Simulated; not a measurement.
**SiO2 (P3_221): H_O, q = 0**

One charge state (0) of a hydrogen on a lattice site in SiO2 (P3_221), run in a cell of 72 host atoms with 1 O taken out and 1 H put in.

Calculated with an electronic-structure code; plane-wave PAW DFT, PBEsol; relaxation and single points of a defect supercell.

## 1. The starting structure

The cell holds 72 atoms: 24 Si, 47 O and 1 H. Cell: a = 9.896 Å, b = 9.896 Å, c = 10.882 Å, α = 90.0°, β = 90.0°, γ = 120.0°. It derives from SiO2 (space group P3_221). Nearest the centre at fractional (0.294, 0.427, 0.441): H5 at 0.00 Å, Si11 at 1.62 Å, Si21 at 1.62 Å, O17 at 2.63 Å, O7 at 2.64 Å, O25 at 2.64 Å, O27 at 2.65 Å, O4 at 2.67 Å.

The host's dielectric constants go in as inputs: (2.49, 2.49, 2.52) for the electrons alone, (4.63, 4.63, 4.85) with the ions, from a response run on this crystal (DFPT, PBEsol) at that run's own cell.

The cell's shortest repeat is 9.9 Å.

Spin is on, and the cell's moment is fixed at 1 μB.

## 2. Relaxing the atoms, PBEsol

Each atom starts 0.05 Å or so off its site in a random direction. Forces are taken at one point at (¼, ¼, ¼). The electron count is odd, so at least one spin is unpaired; this run locks the moment at 1 μB.

Input file q0_M1.relax/input.yaml:

```yaml
crystal:
  lattice:
    - [9.89647401, 0.0, 0.0]
    - [-4.94823701, 8.5705979, 0.0]
    - [0.0, 0.0, 10.88248217]
  atoms:
    - { symbol: Si, position: [0.0, 0.23513139, 0.16666667] }
    - { symbol: Si, position: [0.26486861, 0.26486861, 0.0] }
    - { symbol: Si, position: [0.23513139, 0.0, 0.33333333] }
    - { symbol: O, position: [0.07267881, 0.36643258, 0.27399048] }
    - { symbol: H, position: [0.29375378, 0.42732119, 0.44065715] }
    - { symbol: O, position: [0.13356742, 0.20624622, 0.10732382] }
    - { symbol: O, position: [0.20624622, 0.13356742, 0.39267618] }
    - { symbol: O, position: [0.42732119, 0.29375378, 0.05934285] }
    - { symbol: O, position: [0.36643258, 0.07267881, 0.22600952] }
    - { symbol: Si, position: [0.0, 0.23513139, 0.66666667] }
    - { symbol: Si, position: [0.26486861, 0.26486861, 0.5] }
    - { symbol: Si, position: [0.23513139, 0.0, 0.83333333] }
    - { symbol: O, position: [0.07267881, 0.36643258, 0.77399048] }
    - { symbol: O, position: [0.29375378, 0.42732119, 0.94065715] }
    - { symbol: O, position: [0.13356742, 0.20624622, 0.60732382] }
    - { symbol: O, position: [0.20624622, 0.13356742, 0.89267618] }
    - { symbol: O, position: [0.42732119, 0.29375378, 0.55934285] }
    - { symbol: O, position: [0.36643258, 0.07267881, 0.72600952] }
    - { symbol: Si, position: [0.0, 0.73513139, 0.16666667] }
    - { symbol: Si, position: [0.26486861, 0.76486861, 0.0] }
    - { symbol: Si, position: [0.23513139, 0.5, 0.33333333] }
    - { symbol: O, position: [0.07267881, 0.86643258, 0.27399048] }
    - { symbol: O, position: [0.29375378, 0.92732119, 0.44065715] }
    - { symbol: O, position: [0.13356742, 0.70624622, 0.10732382] }
    - { symbol: O, position: [0.20624622, 0.63356742, 0.39267618] }
    - { symbol: O, position: [0.42732119, 0.79375378, 0.05934285] }
    - { symbol: O, position: [0.36643258, 0.57267881, 0.22600952] }
    - { symbol: Si, position: [0.0, 0.73513139, 0.66666667] }
    - { symbol: Si, position: [0.26486861, 0.76486861, 0.5] }
    - { symbol: Si, position: [0.23513139, 0.5, 0.83333333] }
    - { symbol: O, position: [0.07267881, 0.86643258, 0.77399048] }
    - { symbol: O, position: [0.29375378, 0.92732119, 0.94065715] }
    - { symbol: O, position: [0.13356742, 0.70624622, 0.60732382] }
    - { symbol: O, position: [0.20624622, 0.63356742, 0.89267618] }
    - { symbol: O, position: [0.42732119, 0.79375378, 0.55934285] }
    - { symbol: O, position: [0.36643258, 0.57267881, 0.72600952] }
    - { symbol: Si, position: [0.5, 0.23513139, 0.16666667] }
    - { symbol: Si, position: [0.76486861, 0.26486861, 0.0] }
    - { symbol: Si, position: [0.73513139, 0.0, 0.33333333] }
    - { symbol: O, position: [0.57267881, 0.36643258, 0.27399048] }
    - { symbol: O, position: [0.79375378, 0.42732119, 0.44065715] }
    - { symbol: O, position: [0.63356742, 0.20624622, 0.10732382] }
    - { symbol: O, position: [0.70624622, 0.13356742, 0.39267618] }
    - { symbol: O, position: [0.92732119, 0.29375378, 0.05934285] }
    - { symbol: O, position: [0.86643258, 0.07267881, 0.22600952] }
    - { symbol: Si, position: [0.5, 0.23513139, 0.66666667] }
    - { symbol: Si, position: [0.76486861, 0.26486861, 0.5] }
    - { symbol: Si, position: [0.73513139, 0.0, 0.83333333] }
    - { symbol: O, position: [0.57267881, 0.36643258, 0.77399048] }
    - { symbol: O, position: [0.79375378, 0.42732119, 0.94065715] }
    - { symbol: O, position: [0.63356742, 0.20624622, 0.60732382] }
    - { symbol: O, position: [0.70624622, 0.13356742, 0.89267618] }
    - { symbol: O, position: [0.92732119, 0.29375378, 0.55934285] }
    - { symbol: O, position: [0.86643258, 0.07267881, 0.72600952] }
    - { symbol: Si, position: [0.5, 0.73513139, 0.16666667] }
    - { symbol: Si, position: [0.76486861, 0.76486861, 0.0] }
    - { symbol: Si, position: [0.73513139, 0.5, 0.33333333] }
    - { symbol: O, position: [0.57267881, 0.86643258, 0.27399048] }
    - { symbol: O, position: [0.79375378, 0.92732119, 0.44065715] }
    - { symbol: O, position: [0.63356742, 0.70624622, 0.10732382] }
    - { symbol: O, position: [0.70624622, 0.63356742, 0.39267618] }
    - { symbol: O, position: [0.92732119, 0.79375378, 0.05934285] }
    - { symbol: O, position: [0.86643258, 0.57267881, 0.22600952] }
    - { symbol: Si, position: [0.5, 0.73513139, 0.66666667] }
    - { symbol: Si, position: [0.76486861, 0.76486861, 0.5] }
    - { symbol: Si, position: [0.73513139, 0.5, 0.83333333] }
    - { symbol: O, position: [0.57267881, 0.86643258, 0.77399048] }
    - { symbol: O, position: [0.79375378, 0.92732119, 0.94065715] }
    - { symbol: O, position: [0.63356742, 0.70624622, 0.60732382] }
    - { symbol: O, position: [0.70624622, 0.63356742, 0.89267618] }
    - { symbol: O, position: [0.92732119, 0.79375378, 0.55934285] }
    - { symbol: O, position: [0.86643258, 0.57267881, 0.72600952] }
  host:
    repeats: [2, 2, 2]
    atoms:
      - { symbol: Si, position: [0.0, 0.47026278, 0.33333333] }
      - { symbol: Si, position: [0.52973722, 0.52973722, 0.0] }
      # ... 7 more atoms of the perfect host
basis:
  ecutwfc: 420
  xc_grid: 2
hamiltonian:
  xc: pbesol
  pseudopotentials: { kind: paw, paw: { folder: soft_1 }, xc_functional: pbe }
kpoints:
  mp_grid: { grid: [1, 1, 1], shift: [0.25, 0.25, 0.25] }
magnetization:
  spin_polarized: true
  initial_magnetization: 1
  spin_locking: { lock_magnetization: hard }
scf:
  occupations: { method: fixed }
  max_iter: 60
output:
  forces: true
  charged_corrections:
    epsilon: [2.49, 2.49, 2.52]
    static_epsilon: [4.63, 4.63, 4.85]
    defect_position: [0.293754, 0.427321, 0.440657]
relax:
  f_tol: 0.02
  max_steps: 80
  random_displacement: { amplitude: 0.05, seed: 2070 }
checkpoint:
  write: "../q0_M1.relax.run"
  compress: false
  write_wavefunctions: true
  write_every: 100000
```

The run is started by

```sh
$ dft run input.yaml --threads 4 --pin off --max-ram 7536MiB --backend cpu --events-out ev --progress --plain --runs-dir out
```

Numbers of over 12 decimals in the logs are rounded to 6 here.

What it wrote:

```text
[... repeated set-up lines and file paths are left out, and long positions are rounded to six places ...]
Engine: dft, aarch64-unknown-linux-gnu
Pseudopotentials: kind: paw
Pseudopotential: Si, paw, valence charge 4, recommended cutoff 420 eV (normal), soft_1/Si.paw
Pseudopotential: O, paw, valence charge 6, recommended cutoff 420 eV (normal), soft_1/O.paw
Pseudopotential: H, paw, valence charge 1, recommended cutoff 420 eV (normal), soft_1/H.paw
Functional definition: PBEsol
  exchange = pbesol_x
  correlation = pbesol_c
Crystal: 72 atoms, lattice volume = 923.038 Å³
Basis set: ecut = 420 eV, 18049 PW (Γ), exchange–correlation on 144×144×150 points (8 copies of the dense FFT grid, shifted against one another)
Bands: 262, of which v1, the nominal top of the filled ones, is band 190 counted from 1 (189 counted from 0)
Symmetry: 1 space group operations
k-points: 1
Non-local potential: Si, projectors of the file, l = 0: 2, l = 1: 2, l = 2: 1
Non-local potential: O, projectors of the file, l = 0: 2, l = 1: 2, l = 2: 1
Non-local potential: H, projectors of the file, l = 0: 2, l = 1: 1
PAW form: soft (Blöchl's): semilocal exchange-correlation on the pseudo side does not see the compensation charge
PAW frozen core: Si, regenerated for the run's functional, and the local potential with it (the file was generated under x = pbe(κ = 0.804, μ = 0.219515), c = pbe(β = 0.066725))
PAW frozen core: O, regenerated for the run's functional, and the local potential with it (the file was generated under x = pbe(κ = 0.804, μ = 0.219515), c = pbe(β = 0.066725))
PAW one-centre angular grid: Si, 110 points (default); XC on 64 Gauss nodes
PAW one-centre angular grid: O, 110 points (default); XC on 64 Gauss nodes
PAW one-centre angular grid: H, 110 points (default); XC on 64 Gauss nodes
Initial density: superposition of atomic densities (chi_scale 0.1, normalization cell, long waves kept (reshape's long-wave potential 0.26 eV rms))
Starting moments: Σ|m| = 1 μB on 72 of 72 sites
Initial wavefunctions: pseudopotential atomic-orbital guess
Functional: x = pbesol(κ = 0.804, μ = 0.123457), c = pbesol(β = 0.046)
SCF iter   1: F=—  HF=-41400.860387 eV  |F-HF|=—  |Δ(HF+E_count)|=         —  Δρ=6.12e-2 (↑6.05e-2 ↓6.12e-2)  dr2=1.24e2  dr2_m=1.66e-1  M=1.000 μB ∫|m|=1.040 μB  β_m=0.30  ethr=3.10e-3  ⟨swp⟩=5.0  Hψ=1728  notcnv=0  defer=138
preconditioner: auto → Resta (q_TF=auto, 2.352 Å⁻¹)  ε∞=3.2  [insulator: Δε(μ)=2.390 eV  Ē_g=14.055 eV  n_scr=212 (ndim 8)  ℏωp=20.6 eV  f_vac=0.005  ε∞_Penn≈3.2]
spin=Collinear: Resta preconditioning applied to the charge; magnetization (m = ρ↑ − ρ↓) channel mixes plain (no charge-response kernel on spin).
SCF iter   2: F=—  HF=-41373.032086 eV  |F-HF|=—  |Δ(HF+E_count)|=    2.78e1  Δρ=2.91e-2 (↑2.88e-2 ↓2.91e-2)  dr2=2.91e1  dr2_m=8.49e-2  M=1.000 μB ∫|m|=1.034 μB  β_m=0.42  ethr=3.10e-3  ⟨swp⟩=3.0  Hψ=933  notcnv=0  defer=141
SCF iter   3: F=—  HF=-41366.352595 eV  |F-HF|=—  |Δ(HF+E_count)|=    6.68e0  Δρ=1.22e-2 (↑1.22e-2 ↓1.21e-2)  dr2=2.90e0  dr2_m=1.46e-2  M=1.000 μB ∫|m|=1.071 μB  β_m=0.67  ethr=3.10e-3  ⟨swp⟩=3.0  Hψ=811  notcnv=0  defer=141
SCF iter   4: F=—  HF=-41366.178363 eV  |F-HF|=—  |Δ(HF+E_count)|=   1.74e-1  Δρ=1.29e-3 (↑1.29e-3 ↓1.25e-3)  dr2=6.50e-2  dr2_m=2.27e-4  M=1.000 μB ∫|m|=1.065 μB  β_m=0.80  ethr=7.66e-4  ⟨swp⟩=3.0  Hψ=670  notcnv=0  defer=141
SCF iter   5: F=—  HF=-41366.234707 eV  |F-HF|=—  |Δ(HF+E_count)|=   5.63e-2  Δρ=7.87e-4 (↑7.80e-4 ↓7.87e-4)  dr2=1.73e-2  dr2_m=3.78e-5  M=1.000 μB ∫|m|=1.051 μB  β_m=0.78  ethr=1.71e-5  ⟨swp⟩=3.0  Hψ=858  notcnv=0  defer=141
SCF iter   6: F=—  HF=-41366.242386 eV  |F-HF|=—  |Δ(HF+E_count)|=   7.68e-3  Δρ=3.62e-4 (↑3.62e-4 ↓3.49e-4)  dr2=3.31e-3  dr2_m=4.14e-6  M=1.000 μB ∫|m|=1.049 μB  β_m=0.74  ethr=4.55e-6  ⟨swp⟩=3.0  Hψ=751  notcnv=0  defer=141
SCF iter   7: F=—  HF=-41366.243075 eV  |F-HF|=—  |Δ(HF+E_count)|=   6.90e-4  Δρ=1.01e-4 (↑1.01e-4 ↓9.92e-5)  dr2=3.19e-4  dr2_m=1.54e-7  M=1.000 μB ∫|m|=1.049 μB  β_m=0.83  ethr=8.73e-7  ⟨swp⟩=2.0  Hψ=815  notcnv=0  defer=141
SCF iter   8: F=—  HF=-41366.243489 eV  |F-HF|=—  |Δ(HF+E_count)|=   4.13e-4  Δρ=4.65e-5 (↑4.65e-5 ↓4.61e-5)  dr2=6.08e-5  dr2_m=3.10e-8  M=1.000 μB ∫|m|=1.049 μB  β_m=0.72  ethr=8.41e-8  ⟨swp⟩=2.0  Hψ=777  notcnv=0  defer=141
SCF iter   9: F=-41366.243521 eV  HF=-41366.243516 eV  |F-HF|=4.47e-6  |Δ(HF+E_count)|=   2.77e-5  Δρ=6.97e-6 (↑6.97e-6 ↓6.67e-6)  dr2=1.56e-6  dr2_m=1.67e-8  M=1.000 μB ∫|m|=1.049 μB  ethr=2.64e-9  ⟨swp⟩=3.0  Hψ=1805  notcnv=0
SCF 1 converged in 9 iterations: F = -41366.243521 eV  dr2 = 1.56e-6
  greatest PAW one-centre occupation: 0.868 electrons in one spin orbital (limit 2), on the O atom at site 24 (counted from 0), in its partial waves of l = 0
relax step   1: F+E_penalty+E_count = -41366.24352066 eV  Δ(F+E_penalty+E_count) = +0.000e0 eV  max|allowed force component| = 4.619e0 eV/Å  Δτ_max = 0.0000 Å  (9 SCF iters, dr2 threshold 1.00e-5 eV, accepted)
[... the SCF cycles and remarks between the steps are left out from here to the last step ...]
relax step   2: F+E_penalty+E_count = -41368.25218048 eV  Δ(F+E_penalty+E_count) = -2.009e0 eV  max|allowed force component| = 2.894e0 eV/Å  Δτ_max = 0.1133 Å  (6 SCF iters, dr2 threshold 1.00e-4 eV, accepted)
relax step   3: F+E_penalty+E_count = -41369.48088990 eV  Δ(F+E_penalty+E_count) = -1.229e0 eV  max|allowed force component| = 5.710e-1 eV/Å  Δτ_max = 0.2000 Å  (7 SCF iters, dr2 threshold 1.00e-4 eV, accepted)
relax step   4: F+E_penalty+E_count = -41369.56334580 eV  Δ(F+E_penalty+E_count) = -8.246e-2 eV  max|allowed force component| = 7.142e-1 eV/Å  Δτ_max = 0.1648 Å  (7 SCF iters, dr2 threshold 2.04e-5 eV, accepted)
relax step   5: F+E_penalty+E_count = -41369.58801973 eV  Δ(F+E_penalty+E_count) = -2.467e-2 eV  max|allowed force component| = 5.021e-1 eV/Å  Δτ_max = 0.0981 Å  (6 SCF iters, dr2 threshold 3.19e-5 eV, accepted)
relax step   6: F+E_penalty+E_count = -41369.59085380 eV  Δ(F+E_penalty+E_count) = -2.834e-3 eV  max|allowed force component| = 2.577e-1 eV/Å  Δτ_max = 0.1245 Å  (6 SCF iters, dr2 threshold 1.00e-4 eV, accepted)
relax step   7: F+E_penalty+E_count = -41369.60275067 eV  Δ(F+E_penalty+E_count) = -1.190e-2 eV  max|allowed force component| = 5.265e-2 eV/Å  Δτ_max = 0.0898 Å  (6 SCF iters, dr2 threshold 1.75e-5 eV, accepted)
SCF iter   1: F=—  HF=-41369.606852 eV  |F-HF|=—  |Δ(HF+E_count)|=         —  Δρ=5.21e-4 (↑5.15e-4 ↓5.21e-4)  dr2=6.35e-3  dr2_m=3.80e-5  M=1.000 μB ∫|m|=1.051 μB  β_m=0.30  ethr=1.65e-5  ⟨swp⟩=5.5  Hψ=1042  notcnv=0  defer=141
SCF iter   2: F=—  HF=-41369.605687 eV  |F-HF|=—  |Δ(HF+E_count)|=   1.16e-3  Δρ=3.83e-4 (↑3.79e-4 ↓3.83e-4)  dr2=3.53e-3  dr2_m=2.15e-5  M=1.000 μB ∫|m|=1.051 μB  β_m=0.65  ethr=1.68e-6  ⟨swp⟩=2.5  Hψ=809  notcnv=0  defer=141
SCF iter   3: F=—  HF=-41369.604845 eV  |F-HF|=—  |Δ(HF+E_count)|=   8.42e-4  Δρ=1.24e-4 (↑1.24e-4 ↓1.24e-4)  dr2=3.80e-4  dr2_m=2.02e-7  M=1.000 μB ∫|m|=1.050 μB  β_m=0.54  ethr=9.31e-7  ⟨swp⟩=2.0  Hψ=741  notcnv=0  defer=141
SCF iter   4: F=—  HF=-41369.604745 eV  |F-HF|=—  |Δ(HF+E_count)|=   9.97e-5  Δρ=5.14e-5 (↑5.14e-5 ↓5.05e-5)  dr2=5.15e-5  dr2_m=1.77e-7  M=1.000 μB ∫|m|=1.050 μB  β_m=0.77  ethr=1.00e-7  ⟨swp⟩=2.0  Hψ=642  notcnv=0  defer=135
SCF iter   5: F=—  HF=-41369.603752 eV  |F-HF|=—  |Δ(HF+E_count)|=   9.93e-4  Δρ=1.86e-5 (↑1.86e-5 ↓1.83e-5)  dr2=1.05e-5  dr2_m=9.64e-9  M=1.000 μB ∫|m|=1.050 μB  β_m=0.76  ethr=1.36e-8  ⟨swp⟩=2.0  Hψ=746  notcnv=0  defer=129
SCF iter   6: F=—  HF=-41369.603750 eV  |F-HF|=—  |Δ(HF+E_count)|=   2.35e-6  Δρ=6.27e-6 (↑6.27e-6 ↓6.16e-6)  dr2=1.25e-6  dr2_m=7.37e-10  M=1.000 μB ∫|m|=1.050 μB  β_m=0.80  ethr=2.78e-9  ⟨swp⟩=2.0  Hψ=662  notcnv=0  defer=129
SCF iter   7: F=—  HF=-41369.603750 eV  |F-HF|=—  |Δ(HF+E_count)|=   1.72e-7  Δρ=2.39e-6 (↑2.39e-6 ↓2.34e-6)  dr2=1.72e-7  dr2_m=1.42e-10  M=1.000 μB ∫|m|=1.050 μB  β_m=0.75  ethr=3.30e-10  ⟨swp⟩=2.0  Hψ=685  notcnv=0  defer=129
SCF iter   8: F=-41369.603750 eV  HF=-41369.603750 eV  |F-HF|=2.74e-9  |Δ(HF+E_count)|=   4.07e-9  Δρ=3.37e-7 (↑3.37e-7 ↓3.31e-7)  dr2=4.11e-9  dr2_m=2.08e-11  M=1.000 μB ∫|m|=1.050 μB  ethr=2.64e-11  ⟨swp⟩=4.0  Hψ=1551  notcnv=0
SCF 8 converged in 8 iterations: F = -41369.603750 eV  dr2 = 4.11e-9
relax step   8: F+E_penalty+E_count = -41369.60374961 eV  Δ(F+E_penalty+E_count) = -9.989e-4 eV  max|allowed force component| = 1.421e-2 eV/Å  Δτ_max = 0.0198 Å  (8 SCF iters, accepted)
NSCF: frozen V_eff on 1 k-points
the band table was solved once a step of the walk had ended and its energy, with any forces and stress, was formed, with the checks that follow a solve (2869 applications of the Hamiltonian). They found nothing against the state; [...]
SCF converged after 8 iterations
Stability checked in part: among states of this total moment the steps that led to this state did not find it unstable. No probe was made; neither looks for a lower state of another moment (fixed_total_moment; see scf.lower_state_search)
Magnetization: 1.0000 μB (190.0000 up, 189.0000 down)
Absolute magnetization: 1.0523 μB (∫|ρ↑−ρ↓|, with the PAW one-centre terms)
Spin contamination: 0.0022 ħ² per cell (⟨S²⟩ above its minimum at these occupations)
Per-site moments (μB) at R_I (Å): [(0.00132648, 0.668967), (-3.1371064377343788e-6, 0.668726), (0.000749461, 0.668398), [... 69 left out ...]
Free energy (F): -41369.603750 eV
Harris-Foulkes:  -41369.603750 eV  (|F-HF|=2.74e-9)
Internal energy: -41369.603750 eV  (E = F + TS)
E sigma→0 (E₀):  -41369.603750 eV
Fermi energy:    5.932512 (↑ 5.932512, ↓ 2.138187) eV
--- Per-component energies (eV) ---
  E_band       = -1715.614652
  E_kinetic    = 9130.743909
  E_local      = -23365.685762  (includes V_loc(G=0)·N_el)
  E_nonlocal   = 3008.619263
  E_hartree    = 8552.064327
  E_xc         = -4696.718798
  E_vxc        = -5452.508492  (∫ρ·V_xc dr)
  E_paw        = -19376.585158  (= ΣΔE_a)
  E_vpaw       = -2140.950424  (= ΣTr[D̂ρ^β])
  E_aug_tail   = 0.038271  (compensation charges beyond the density's cutoff)
  E_ewald      = -14624.495792
  E_core_change = 2.415989  (= ΣΔE_core)
  E_smearing   = -0.000000  (= −TS)
  E_closure    = 0.000000  (closes the sum)
  Σ components = -41369.603750   (vs F -41369.603750, Δ=0.00e0)
--- Forces (eV/Å), atoms counted from 1 ---
  atom   1  Si    -0.00089047     0.00188253     0.00217221
  atom   2  Si     0.00101307    -0.00098692    -0.00281678
  [... 1 atom left out ...]
  atom   4  O      0.00631877     0.00797156     0.00508980
  atom   5  H      0.00378174     0.00284091    -0.00368278
  [... 1 atom left out ...]
  atom   7  O      0.00094661    -0.00009698     0.00311402
  [... 3 atoms left out ...]
  atom  11  Si    -0.01034641    -0.01420522    -0.00054831
  [... 3 atoms left out ...]
  atom  15  O     -0.00118372     0.00114162     0.00098681
  [... 1 atom left out ...]
  atom  17  O     -0.00002323     0.00319918    -0.00486242
  [... 3 atoms left out ...]
  atom  21  Si    -0.00196631     0.00555454     0.01122664
  [... 3 atoms left out ...]
  atom  25  O     -0.01134619     0.00099112    -0.00733022
  [... 1 atom left out ...]
  atom  27  O     -0.00283205    -0.00617693    -0.00327317
  [... 8 atoms left out ...]
  atom  36  O      0.00148607     0.00109596     0.00039252
  [... 36 atoms left out ...]
  max |Σ_I F_I| component: 5.18e-6 eV/Å
--- Band table (eV) ---
  k-point 0 ↑: bands = ["-16.8897", "-16.7503", "-16.7260", "-16.6763", [... 254 left out ...] "13.8778", "13.9053", "13.9519", "13.9976"]
  k-point 0 ↓: bands = ["-16.8863", "-16.7463", "-16.7215", "-16.6725", [... 254 left out ...] "13.9014", "13.9258", "13.9673", "14.0177"]
--- Relaxed structure (8 steps of the walk, 8 accepted, 0 SCFs on fresh bases) ---
  F+E_penalty+E_count = -41369.60374961 eV   max|allowed force component| = 1.421e-2 eV/Å
  atoms:
    - { symbol: Si, position: [0.002320, 0.238674, 0.166436] }
    - { symbol: Si, position: [0.269136, 0.270867, 4.853237702280285e-5] }
    [... 1 atom left out ...]
    - { symbol: O, position: [0.069571, 0.373742, 0.271240] }
    - { symbol: H, position: [0.290339, 0.412066, 0.454532] }
    [... 1 atom left out ...]
    - { symbol: O, position: [0.202700, 0.136165, 0.393258] }
    [... 3 atoms left out ...]
    - { symbol: Si, position: [0.266689, 0.257384, 0.509175] }
    [... 3 atoms left out ...]
    - { symbol: O, position: [0.134663, 0.196622, 0.617548] }
    [... 1 atom left out ...]
    - { symbol: O, position: [0.429956, 0.277396, 0.560002] }
    [... 3 atoms left out ...]
    - { symbol: Si, position: [0.232645, 0.516269, 0.327321] }
    [... 3 atoms left out ...]
    - { symbol: O, position: [0.196583, 0.649954, 0.382251] }
    [... 1 atom left out ...]
    - { symbol: O, position: [0.357914, 0.581397, 0.213384] }
    [... 8 atoms left out ...]
    - { symbol: O, position: [0.360556, 0.572254, 0.721773] }
    [... 36 atoms left out ...]
```

Elapsed: 3 min, on 4 threads of Arm Neoverse V1, shared host; peak memory 2.7 GiB; 12 min of CPU time.

Relaxation path:

```csv
step,energy less that of the first step (eV),largest force component (eV/Å)
1,0.0000,4.6191
2,-2.0087,2.8936
3,-3.2374,0.5710
4,-3.3198,0.7142
5,-3.3445,0.5021
6,-3.3473,0.2577
7,-3.3592,0.0526
8,-3.3602,0.0142
```

The atoms that moved most (Å, from the sites as typed, ahead of the random displacement, the mean shift of all atoms taken out):

```csv
atom,dx,dy,dz,length
O25,-0.177,0.133,-0.114,0.249
H5,0.042,-0.139,0.150,0.209
O27,-0.127,0.067,-0.138,0.199
O17,0.107,-0.148,0.007,0.183
Si21,-0.105,0.132,-0.066,0.181
O15,0.059,-0.090,0.111,0.154
O51,0.121,-0.024,0.061,0.137
Si11,0.055,-0.072,0.099,0.135
```

The largest force component ends at 0.0142 eV/Å, within the tolerance of 0.02 eV/Å. The energy fell by 3.36 eV, counted from the randomly displaced start.

Neighbours of H5 at the end:

```
atom  distance (Å)
Si11         1.547
Si21         1.974
  O7         2.507
 O15         2.604
 O17         2.616
  O4         2.840
 O27         3.004
 O25         3.034
```

(Part 1 of 2 ends here.)

[Logs are printed without paths, hosts, clocks, repeated set-up lines and the standing remarks that a program may print on its own settings, such as how far it seeks lower states.]

[Hosts, paths, dates, database ids (printed as entryN), source tags and the programs' standing remarks are cut or masked in the printed files.]

[A defect's name tells the site on which it was built; relaxed atoms can leave that site.]

[For some hosts the program warned that the k-mesh of the response run may be too coarse for force constants and the static dielectric constant; such warnings are not shown here.]
